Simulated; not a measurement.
# Calculated records

```json
{"subject": "GdAlNi4: which magnetic order is lowest", "lattice_ang": [[5.0001, 0.0, 0.0], [-2.5001, 4.3302, 0.0], [0.0, 0.0, 3.781]], "atoms": [["Gd", 0.0, 0.0, 0.0], ["Al", 0.6667, 0.3333, 0.0], ["Ni", 0.3333, 0.6667, 0.0], ["Ni", 0.498, 0.502, 0.5], ["Ni", 0.498, 0.996, 0.5], ["Ni", 0.004, 0.502, 0.5]], "method": "LDA with U = 4.8 eV on Gd f; plane-wave spin-polarised DFT, collinear, default PAW files, self-consistent single point (and 2 further levels or steps)", "program": "unnamed code", "settings_of_one_run": "cutoff 420 eV, 10×10×12 k-mesh, Fermi-Dirac occupations, smearing width 0.1 eV, start orbitals atoms, PAW set soft 2", "cost": "5 runs, 23 min in all on 4 threads of Arm Neoverse V1, shared host (the runs of this entry)", "notes": "In doubt: couplings from runs with rigid moments are approximate, which bears on exchange couplings and what follows from them. The run is spin-polarised, with a total moment of 7.06 μB a cell. The program’s warnings: filled band counts differ across k points. Functional: LDA with U = 4.8 eV on Gd f. The cell is a computed entry of a database, at its computed volume; whether it is the phase that this substance takes at low temperature was not checked, so the results belong to this structure alone. The 4f shell is half filled, so it carries no orbital moment to first order.", "results": {"lowest_state_found": "ferromagnetic (initial ferri +−+++)", "largest_site_moment_in_that_state": "7.04 μB", "net_moment_a_cell_in_that_state": "7.06 μB"}}
```

[Logs and program files are shortened in this print: banners, set-up blocks, solver, clock and traceback lines can be left out without a mark of their own.]

[Logs are printed without paths, hosts, clocks, repeated set-up lines and the standing remarks that a program may print on its own settings, such as how far it seeks lower states.]

[Hosts, paths, dates, database ids (printed as entryN), source tags and the programs' standing remarks are cut or masked in the printed files.]

[Where a cell is said to come from a database of computed structures, the database is the Materials Project.]
